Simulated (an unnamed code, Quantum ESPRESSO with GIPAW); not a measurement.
## Shieldings and field gradients in CaC2

Wanted: NMR shieldings and quadrupolar couplings for each site of CaC2.

Calculated with Quantum ESPRESSO with GIPAW 8.0dev (patched build); DFT, PBE, plane-wave PAW (pslibrary 1.0.0 recipes), scalar-relativistic, GIPAW; a patched development version of the program.

## 1. Set-up

It takes space group I4/mmm (No. 139, tetragonal). Conventional cell: a = 3.869 Å, b = 3.869 Å, c = 6.404 Å, α = 90.00°, β = 90.00°, γ = 90.00°. Ca has 10 C at 2.57 to 2.81 Å nearest. C has 1 C at 1.26 Å and 5 Ca at 2.57 to 2.81 Å nearest. Farther neighbours are not listed.

The cell is a computed entry of the Materials Project; it need not be the form that is stable at ambient conditions.

This structure had its atoms relaxed beforehand (DFT, PBE, plane-wave PAW, default files (PAW set soft_2), scalar-relativistic, the unnamed code), starting from the database entry, since shieldings follow bond lengths closely.

## 2. The SCF step

First the ground state. The response equations take the occupied wavefunctions as exact, so conv_thr is set much tighter than for an energy. No empty states are asked for: the response is solved without them. The mesh has a spacing of 0.26 Å⁻¹ at most. The PAW files were made with ld1.x from the pslibrary 1.0.0 recipes, with GIPAW reconstruction switched on.

scf.in

```
&control
  calculation = 'scf'
  prefix = 'x'
  outdir = './tmp/'
  pseudo_dir = './'
/
&system
  ibrav = 0
  nat = 3
  ntyp = 2
  ecutwfc = 55
  ecutrho = 330
  nbnd = 9
/
&electrons
  conv_thr = 1.0d-10
  mixing_beta = 0.7
  electron_maxstep = 100
/
ATOMIC_SPECIES
  Ca 40.078 Ca.pbe-spn-kjpaw_psl.1.0.0-gipaw.UPF
  C 12.011 C.pbe-n-kjpaw_psl.1.0.0-gipaw.UPF
CELL_PARAMETERS angstrom
  -1.93429860 1.93429860 3.20211124
  1.93429860 -1.93429860 3.20211124
  1.93429860 1.93429860 -3.20211124
ATOMIC_POSITIONS crystal
  Ca 0.00000000 0.00000000 0.00000000
  C 0.40160079 0.40160079 -0.00000000
  C 0.59839921 0.59839921 -0.00000000
K_POINTS automatic
  9 9 9 0 0 0
```

Started as:

```console
$ mpirun -np 2 pw.x -nk 2 -in scf.in > scf.out
```

Output:

```text
using ibrav=0 with symmetry is DISCOURAGED, use correct ibrav instead

     bravais-lattice index     =            0
     lattice parameter (alat)  =       7.9585  a.u.
     unit-cell volume          =     323.4000 (a.u.)^3
     number of atoms/cell      =            3
     number of atomic types    =            2
     number of electrons       =        18.00
     number of Kohn-Sham states=            9
     kinetic-energy cutoff     =      55.0000  Ry
     charge density cutoff     =     330.0000  Ry
     scf convergence threshold =      1.0E-10
     mixing beta               =       0.7000
     number of iterations used =            8  plain     mixing
     Exchange-correlation= SLA-PW-PBX-PBC
                           (   1   4   3   4   0   0   0)
[...]
Ca               10.00    40.07800     Ca( 1.00)
     C                 4.00    12.01100     C ( 1.00)

     16 Sym. Ops., with inversion, found
[...]
number of k points=    75
[...]
Dense  grid:    32643 G-vectors     FFT dimensions: (  48,  48,  48)

     Smooth grid:    17837 G-vectors     FFT dimensions: (  40,  40,  40)

     Check: negative core charge=   -0.000008

     Initial potential from superposition of free atoms

     starting charge      17.9951, renormalised to      18.0000
     Starting wfcs are   16 randomized atomic wfcs

     Self-consistent Calculation

     iteration #  1     ecut=    55.00 Ry     beta= 0.70
     Davidson diagonalization with overlap
     ethr =  1.00E-02,  avg # of iterations =  2.0

     total energy              =    -170.17986161 Ry
     estimated scf accuracy    <       0.53709744 Ry

     iteration #  2     ecut=    55.00 Ry     beta= 0.70
     Davidson diagonalization with overlap
     ethr =  2.98E-03,  avg # of iterations =  4.3

     total energy              =    -170.36766983 Ry
     estimated scf accuracy    <       0.11048119 Ry

     iteration #  3     ecut=    55.00 Ry     beta= 0.70
     Davidson diagonalization with overlap
     ethr =  6.14E-04,  avg # of iterations =  3.9

     total energy              =    -170.38877751 Ry
     estimated scf accuracy    <       0.00981087 Ry

[...]
c_bands:  1 eigenvalues not converged
     c_bands: 1 eigenvalues not converged on the other pools
[...]
c_bands:  1 eigenvalues not converged
     c_bands:  1 eigenvalues not converged
     c_bands:  1 eigenvalues not converged
     c_bands:  3 eigenvalues not converged
     c_bands:  3 eigenvalues not converged
     c_bands:  1 eigenvalues not converged
     c_bands: 7 eigenvalues not converged on the other pools
[...]
total energy              =    -170.40207426 Ry
[...]
iteration # 30     ecut=    55.00 Ry     beta= 0.70
     Davidson diagonalization with overlap
     ethr =  3.63E-12,  avg # of iterations =  1.5

     total energy              =    -170.40207426 Ry
     estimated scf accuracy    <          4.9E-10 Ry

     iteration # 31     ecut=    55.00 Ry     beta= 0.70
     Davidson diagonalization with overlap
     ethr =  2.72E-12,  avg # of iterations =  4.1

     End of self-consistent calculation
     [one-electron energies left out]

!    total energy              =    -170.40207426 Ry
     total all-electron energy =     -1513.201275 Ry
     estimated scf accuracy    <          6.1E-12 Ry

     The total energy is the sum of the following terms:
     one-electron contribution =     -28.54025558 Ry
     hartree contribution      =      21.09386899 Ry
     xc contribution           =     -21.23639337 Ry
     ewald contribution        =     -69.37362251 Ry
     one-center paw contrib.   =     -72.34567178 Ry

     convergence has been achieved in  31 iterations
[...]
JOB DONE.
```

It converged in 31 cycles to an estimated accuracy of 6e-12 Ry, on 75 irreducible k-points.

## 3. Magnetic response

A uniform field breaks periodicity, so gipaw.x applies it as a wave of small q and takes the limit. It solves for the first-order states, builds the induced current and gets the field at each nucleus by Biot–Savart; the PAW spheres add what the smooth waves miss near the nuclei. pawproj makes the reconstruction use the PAW data sets' own projectors.

nmr.in

```
&inputgipaw
  job = 'nmr'
  prefix = 'x'
  tmp_dir = './tmp/'
  restart_mode = 'from_scratch'
  verbosity = 'low'
  q_gipaw = 0.01
  spline_ps = .true.
  conv_threshold = 1.0d-14
  use_nmr_macroscopic_shape = .true.
  pawproj(1) = .true.
  pawproj(2) = .true.
/
```

Started as:

```console
$ mpirun -np 2 gipaw.x -in nmr.in > nmr.out
```

Output:

```text
[banner, memory and clock lines left out]
[a note of our patched build left out]

     Parallelizing q-star over 1 images

     IMPORTANT: XC functional enforced from input :
     Exchange-correlation= PBE
                           (   1   4   3   4   0   0   0)
     Any further DFT definition will be discarded
     Please, verify this is what you really want

     Check: negative core charge=   -0.000008
[...]
projs nearly linearly dependent: l=0  n1,n2= 1, 2  s=  0.99170024
[...]
alpha_pv=     77.9966 eV

     spline_ps is .false., expect some extrapolation errors

     q-space interpolation up to    66.00 Rydberg

     GIPAW job: nmr
     NMR macroscopic correction: yes
             0.6667          0.0000          0.0000
             0.0000          0.6667          0.0000
             0.0000          0.0000          0.6667
[...]
Computing the magnetic susceptibility     isolve=0    ethr=  0.1000E-13
     Starting from scratch
     k-point #    1 of    75      pool #  1
[...]
End of magnetic susceptibility calculation

     f-sum rule (1st term):
           -18.4246          0.0000         -0.0000
             0.0000        -18.4246         -0.0000
            -0.0000         -0.0000        -18.3888

     f-sum rule (2nd term):
            -0.3282          0.0000          0.0000
             0.0000         -0.3282          0.0000
             0.0000          0.0000         -0.3644

     f-sum rule (should be   -18.7533):
           -18.7528          0.0000         -0.0000
             0.0000        -18.7528         -0.0000
            -0.0000         -0.0000        -18.7532

[... susceptibilities left out ...]
     Contributions to the NMR chemical shifts: -------------------------------

     Macroscopic shape contribution in ppm:                    4.56
             3.1237          0.0000         -0.0000
             0.0000          3.1237         -0.0000
             0.0000          0.0000          7.4265

     Core contribution in ppm:

     Atom  1  Ca  pos: (  0.000000  0.000000  0.000000)  core sigma:        1265.05
     Atom  2  C   pos: ( -0.000000  0.000000  0.610698)  core sigma:         200.51
     Atom  3  C   pos: (  0.000000  0.000000  0.909961)  core sigma:         200.51

     Bare contribution in ppm:

     Atom  1  Ca  pos: (  0.000000  0.000000  0.000000)  bare sigma:          81.80
[...]
Atom  2  C   pos: ( -0.000000  0.000000  0.610698)  bare sigma:        -105.73
[...]
Atom  3  C   pos: (  0.000000  0.000000  0.909961)  bare sigma:        -105.73
[...]
Diamagnetic contribution in ppm:

     Atom  1  Ca  pos: (  0.000000  0.000000  0.000000)  dia sigma:          -4.20
[...]
Atom  2  C   pos: ( -0.000000  0.000000  0.610698)  dia sigma:           4.37
[...]
Atom  3  C   pos: (  0.000000  0.000000  0.909961)  dia sigma:           4.37
[...]
Paramagnetic contribution in ppm:

     Atom  1  Ca  pos: (  0.000000  0.000000  0.000000)  para sigma:        -588.15
[...]
Atom  2  C   pos: ( -0.000000  0.000000  0.610698)  para sigma:        -136.24
[...]
Atom  3  C   pos: (  0.000000  0.000000  0.909961)  para sigma:        -136.24
[...]
Paramagnetic US occ-occ contribution in ppm:

     Atom  1  Ca  pos: (  0.000000  0.000000  0.000000)  para_oo sigma:          -0.24
[...]
Atom  2  C   pos: ( -0.000000  0.000000  0.610698)  para_oo sigma:          -0.42
[...]
Atom  3  C   pos: (  0.000000  0.000000  0.909961)  para_oo sigma:          -0.42
[...]
Paramagnetic US L_R Q_R contribution in ppm:

     Atom  1  Ca  pos: (  0.000000  0.000000  0.000000)  para_lq sigma:         274.29
[...]
Atom  2  C   pos: ( -0.000000  0.000000  0.610698)  para_lq sigma:         -22.05
[...]
Atom  3  C   pos: (  0.000000  0.000000  0.909961)  para_lq sigma:         -22.05
[...]
Total NMR chemical shifts in ppm: ---------------------------------------
     (adopting the Simpson convention for anisotropy and asymmetry)-----------

     Atom  1  Ca  pos: (  0.000000  0.000000  0.000000)  Total sigma:        1033.10
          1025.7537          0.0000          0.0000
             0.0000       1025.7537          0.0000
             0.0000          0.0000       1047.8057

     Ca      1    anisotropy:     22.05    eta:    0.0000
[...]
Atom  2  C   pos: ( -0.000000  0.000000  0.610698)  Total sigma:         -55.00
          -178.2676          0.0000         -0.0000
             0.0000       -178.2676         -0.0000
            -0.0000         -0.0000        191.5405

     C       2    anisotropy:    369.81    eta:    0.0000
[...]
Atom  3  C   pos: (  0.000000  0.000000  0.909961)  Total sigma:         -55.00
[... its tensor is left out ...]
```

The f-sum rule is met to 5.0e-4 of 18.8 (0.003 %). Converged shieldings require that this miss be small, but a small miss does not prove them.

From the symmetric part of each tensor, with principal values σ11 ≤ σ22 ≤ σ33: σ_iso is their mean, the span is σ33 − σ11 and the skew 3(σ_iso − σ22)/span. (gipaw.x prints an anisotropy in another convention.)

| site | atom no. | atoms in cell | σ_iso (ppm) | span (ppm) | skew |
| --- | --- | --- | --- | --- | --- |
| Ca | 1 | 1 | 1029 | 18 | 1.00 |
| C | 2 | 2 | -59.6 | 365.5 | 1.00 |

The printed totals hold a macroscopic shape term of 4.6 ppm, which is taken off the shieldings here and below (some reference lines add a sphere's term back, as they say). It is the term of a spherical sample, from the valence susceptibility, a rough estimate, since the susceptibility converges slowly and lacks part of the PAW terms. Differences within the crystal don't depend on it, but shieldings of different compounds can't be compared to better than a few ppm without it.

An axis of order three or more runs through Ca and C, so two principal values coincide and the skew is ±1. In this run the largest span is that of C (site symmetry 4mm), with principal values -181.4, -181.4 and 184.1 ppm. On C the most shielded direction lies along its short bond to C: a field along the bond can't mix the bonding orbital with those across it, so the paramagnetic term is smallest there.

## 4. Quadrupolar couplings

43Ca has a quadrupole moment, which couples to the field gradient and broadens the lines. The gradient is a property of the ground-state density and needs no response; it is taken from a second code that counts the whole PAW charge. C_Q = eQV_zz/h, with Q = -0.0408 barn for 43Ca.

This step: DFT, PBE, plane-wave PAW, default files (PAW set soft_2), scalar-relativistic, field gradients (unnamed code), on the same atoms.

input.yaml

```yaml
crystal:
  lattice:
    - [-1.9342985994, 1.9342985994, 3.2021112425]
    - [1.9342985994, -1.9342985994, 3.2021112425]
    - [1.9342985994, 1.9342985994, -3.2021112425]
  atoms:
    - { symbol: Ca, position: [0.0, 0.0, 0.0] }
    - { symbol: C, position: [0.4016007875, 0.4016007875, 0.0] }
    - { symbol: C, position: [0.5983992125, 0.5983992125, 0.0] }
kpoints:
  mp_grid: { grid: [9, 9, 9] }
scf:
  occupations: { method: fixed }
hamiltonian:
  xc: pbe
output:
  forces: false
  stress: false
  efg: { quadrupole_moments_barn: { Ca: -0.0408 } }
```

Started as:

```console
$ dft run input.yaml --threads 2 --pin off --max-ram 4096MiB --backend cpu --events-out ev --progress --plain --runs-dir out
```

Output:

```text
[... set-up, SCF cycles and energies left out ...]
--- PAW observables at the nuclei: V_zz in 10²¹ V/m², potentials from the cell's mean, atoms counted from 1 ---
  atom   1  Ca V_zz =    -3.992280   η = 0.0000   by run symmetry: allowed   C_q = +3.9385 MHz
  atom   2  C  V_zz =    -6.853841   η = 0.0000   by run symmetry: allowed
  atom   3  C  V_zz =    -6.853841   η = 0.0000   by run symmetry: allowed
[the lines on potentials at the nuclei are left out]
```

Run time: 1.2 s. Hardware: 2 threads; peak memory 0.33 GiB.

gipaw.x (job efg) gives them too; on PAW files it lacks the augmentation charge of neighbouring atoms. V_zz in 10²¹ V/m²:

| site | unnamed code | gipaw.x | η_Q, first | η_Q, second |
| --- | --- | --- | --- | --- |
| Ca | -3.992 | -4.029 | 0.00 | 0.00 |
| C | -6.854 | -7.764 | 0.00 | 0.00 |

Among gradients over 0.05 the ratio is farthest from one on C, by 13 %; the first column is used below.

Among nuclei of half-integer spin the second-order effect is largest for 43Ca on Ca (spin 7/2, C_Q 3.94 MHz): at 9.4 T it moves the centre of gravity of the MAS line by -54 ppm from δ_iso, and by a quarter of that at twice the field, by δ_Q = −(3/40)(C_Q/ν0)²(1 + η²/3)[I(I+1) − 3/4]/[I²(2I−1)²] × 10⁶ ppm with ν0 = 27.0 MHz.

## 5. Sites, surroundings and shifts

Covalently bonded atoms count as neighbours within 1.18 times the sum of their radii. Otherwise a cation's neighbours lie within 1.2 times its shortest bond (1.3 for large cations, each anion's radius taken off where they differ), and an anion's are the cations that count it.

| site | atom no. | atoms in cell | surroundings | bonds (Å) | σ_iso (ppm) | C_Q (MHz) | η_Q |
| --- | --- | --- | --- | --- | --- | --- | --- |
| Ca | 1 | 1 | CaC10 | 2.57 to 2.81 | 1029 | 3.94 | 0.00 |
| C | 2 | 2 | 1 C neighbour | 1.260 | -59.6 | - | - |

Simulated spectrum: 13C MAS at 10 kHz, 16.4 T (175.6 MHz), lines broadened by 1.3 ppm; the axis counts ppm from the isotropic position of C, as −Δσ; rigid lattice, with dipolar and J couplings left out. Lines over 1.5 % of the strongest (ppm: area): 227.8: 0.02, 170.8: 0.09, 113.9: 0.56, 56.9: 1.00, 0.0: 0.46, -56.9: 0.15, -113.9: 0.49, -170.8: 0.23, -227.8: 0.11, -284.7: 0.03. Spinning sidebands lie 56.9 ppm apart.

Simulated spectrum: 43Ca static powder, 23.5 T (67.4 MHz), central transition to second order, lines broadened by 3 ppm; the axis counts ppm from the isotropic position of Ca, as −Δσ; rigid lattice, with dipolar and J couplings and satellite transitions left out.

offset (ppm), intensity and a bar:
```
     36.5       0.00 
     33.9       0.00 
     31.2       0.01 
     28.6       0.01 
     26.2       0.02 #
     23.6       0.24 #######
     21.2       0.71 #####################
     21.0       0.70 #####################
     18.6       0.47 ##############
     16.0       0.35 ###########
     13.4       0.30 #########
     10.9       0.27 ########
      8.3       0.25 ########
      5.7       0.24 #######
      3.1       0.22 #######
      0.7       0.22 ######
     -1.9       0.21 ######
     -4.5       0.21 ######
     -6.9       0.21 ######
     -9.5       0.21 ######
    -12.2       0.27 ########
    -14.6       0.31 #########
    -17.2       0.33 ##########
    -19.8       0.36 ###########
    -22.4       0.39 ############
    -24.8       0.43 #############
    -27.4       0.51 ###############
    -30.0       0.68 ####################
    -32.5       1.00 ##############################
    -35.1       0.28 #########
    -37.7       0.03 #
    -40.1       0.01 
    -42.7       0.01 
    -45.3       0.00 
    -47.7       0.00
```

Most prominent maxima (ppm: height): 21.2: 0.71, -32.5: 1.00.

## 6. Result

Each row names what was changed: the structure as given shows what the relaxation did; another mesh tests the sampling of the zone; another functional shows how far the paramagnetic term hangs on the exchange-correlation form.

Changes of σ_iso (ppm) against the run above (PBE, cutoffs 55 and 330 Ry, mesh 9×9×9).

| run | f-sum miss | Ca | C |
| --- | --- | --- | --- |
| structure as given | 4.0e-4 | +0.3 | +2.5 |
| mesh 5×5×5 (coarse on purpose) | 0.0029 | -0.1 | +0.8 |
| Wu-Cohen | 5.0e-4 | -10.8 | -2.1 |

The largest move is -10.8 ppm, on Ca, from Wu-Cohen.

## 7. What goes wrong with a poor setting

For contrast, the same job on a spoilt input.

scf.in, as its differences from that of step 2:

```diff
@@ -15,3 +15,3 @@
 &electrons
-  conv_thr = 1.0d-10
+  conv_thr = 1.0d-04
   mixing_beta = 0.7
```

Started as:

```console
$ mpirun -np 2 pw.x -nk 2 -in scf.in > scf.out
```

This SCF reached its threshold; then the response:

nmr.in is that of step 3.

Started as:

```console
$ mpirun -np 2 gipaw.x -in nmr.in > nmr.out
```

Output:

```text
[a note of our patched build left out]

     Parallelizing q-star over 1 images

     IMPORTANT: XC functional enforced from input :
     Exchange-correlation= PBE
                           (   1   4   3   4   0   0   0)
     Any further DFT definition will be discarded
     Please, verify this is what you really want

     Check: negative core charge=   -0.000008
[...]
projs nearly linearly dependent: l=0  n1,n2= 1, 2  s=  0.99170024
[...]
alpha_pv=     77.9455 eV

     spline_ps is .false., expect some extrapolation errors

     q-space interpolation up to    66.00 Rydberg

     GIPAW job: nmr
     NMR macroscopic correction: yes
             0.6667          0.0000          0.0000
             0.0000          0.6667          0.0000
             0.0000          0.0000          0.6667
[...]
Computing the magnetic susceptibility     isolve=0    ethr=  0.1000E-13
     Starting from scratch
     k-point #    1 of    75      pool #  1
[...]
```

The run was cut off at the time limit set for it, so what the fault does to the result is not seen. The fault: a loose SCF threshold. Errors of the ground-state wavefunctions pass into the induced current.

## 8. Summary of results

| Property | Result |
| --- | --- |
| 13C shielding without shape term | -59.6 ppm |
| 43Ca shielding without shape term | 1029 ppm |
| 43Ca size of C_Q | 3.94 MHz |

In words: 13C has one site (1 C neighbour), with isotropic shielding -59.6 ppm (shape term left out). A shift needs a reference, δ = σ_ref − σ, fixed on measured compounds; these shieldings lie outside the range that the measured compounds cover, so none is given. A finer mesh and a higher cutoff were not carried through on these files. The run with mesh 5×5×5 is off by 0.76 ppm on C. The largest change with the functional is 10.8 ppm in absolute shielding; part of that drops out once each functional has its own reference line. This build of gipaw.x prints that it is not audited and that its numbers are no references by themselves. It also reports spline_ps as false although the input sets it; why was not traced. pw.x warned of eigenvalues not converged in some cycles of 3 ground-state runs, which then met the threshold.

[Banner, clock, file and message-heading lines were taken out of the pw.x and gipaw.x logs.]

[Logs are printed without paths, hosts, clocks, repeated set-up lines and the standing remarks that a program may print on its own settings, such as how far it seeks lower states.]

[Hosts, paths, dates, database ids (printed as entryN), source tags and the programs' standing remarks are cut or masked in the printed files.]

[Where no reference line passes its bar on scatter, no shift is given, so a measured shift of this compound may stand uncompared.]
